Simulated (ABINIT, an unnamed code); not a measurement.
An input for ABINIT 10.8.3 (CaC2 (C2/m)):

```
acell 3*1.0 Angstrom
rprim 
  3.578898933300 -1.915293625000 -0.000000000000
  3.578898933300 1.915293625000 0.000000000000
  -2.164249283300 0.000000000000 7.092929654600
ntypat 2
znucl 20 6
natom 6
typat 1 1 2 2 2 2
xred 
  0.797409330000 0.797409330000 0.753510350000
  0.202590670000 0.202590670000 0.246489650000
  0.079222430000 0.079222430000 0.564307530000
  0.920777570000 0.920777570000 0.435692470000
  0.451857890000 0.451857890000 0.058250210000
  0.548142110000 0.548142110000 0.941749790000
pp_dirpath "pseudos"
pseudos "Ca.upf, C.upf"
ecut 37
ngkpt 6 6 4
nshiftk 1
shiftk 0 0 0
kptopt 1
chksymbreak 0
nband 25
occopt 1
tolvrs 1e-10
nstep 60
prtwf 0
optforces 0
optstress 0
indata_prefix "in"
outdata_prefix "out"
tmpdata_prefix "tmp"
```

```sh
OMP_NUM_THREADS=1 mpirun -n 4 abinit run.abi > log
```

**Question.** Estimate wall time and host memory on 4 MPI ranks of Arm Neoverse V1, shared host.

It took 1.7 min; on shared hardware allow 51 s to 3.4 min. Peak host memory was 0.54 GiB.

[Paths, hosts, dates, memory and timing lines, banners, echoed tables and standing remarks are left out of the program output.]

[Logs are printed without paths, hosts, clocks, repeated set-up lines and the standing remarks that a program may print on its own settings, such as how far it seeks lower states.]

[Runs of the session that timed out or met a known fault of the program may be left out.]

[Hosts, paths, dates, database ids (printed as entryN), source tags and the programs' standing remarks are cut or masked in the printed files.]

[G0W0 gaps are taken among the corrected bands and points alone; a level outside them can change the order at an edge.]

[Where the unnamed code stands beside ABINIT at settings called matched, ABINIT's density can come from a denser mesh and the files from another edition; pairs whose starting gaps differed by over 0.03 eV were left out, so agreement reads better than it is.]
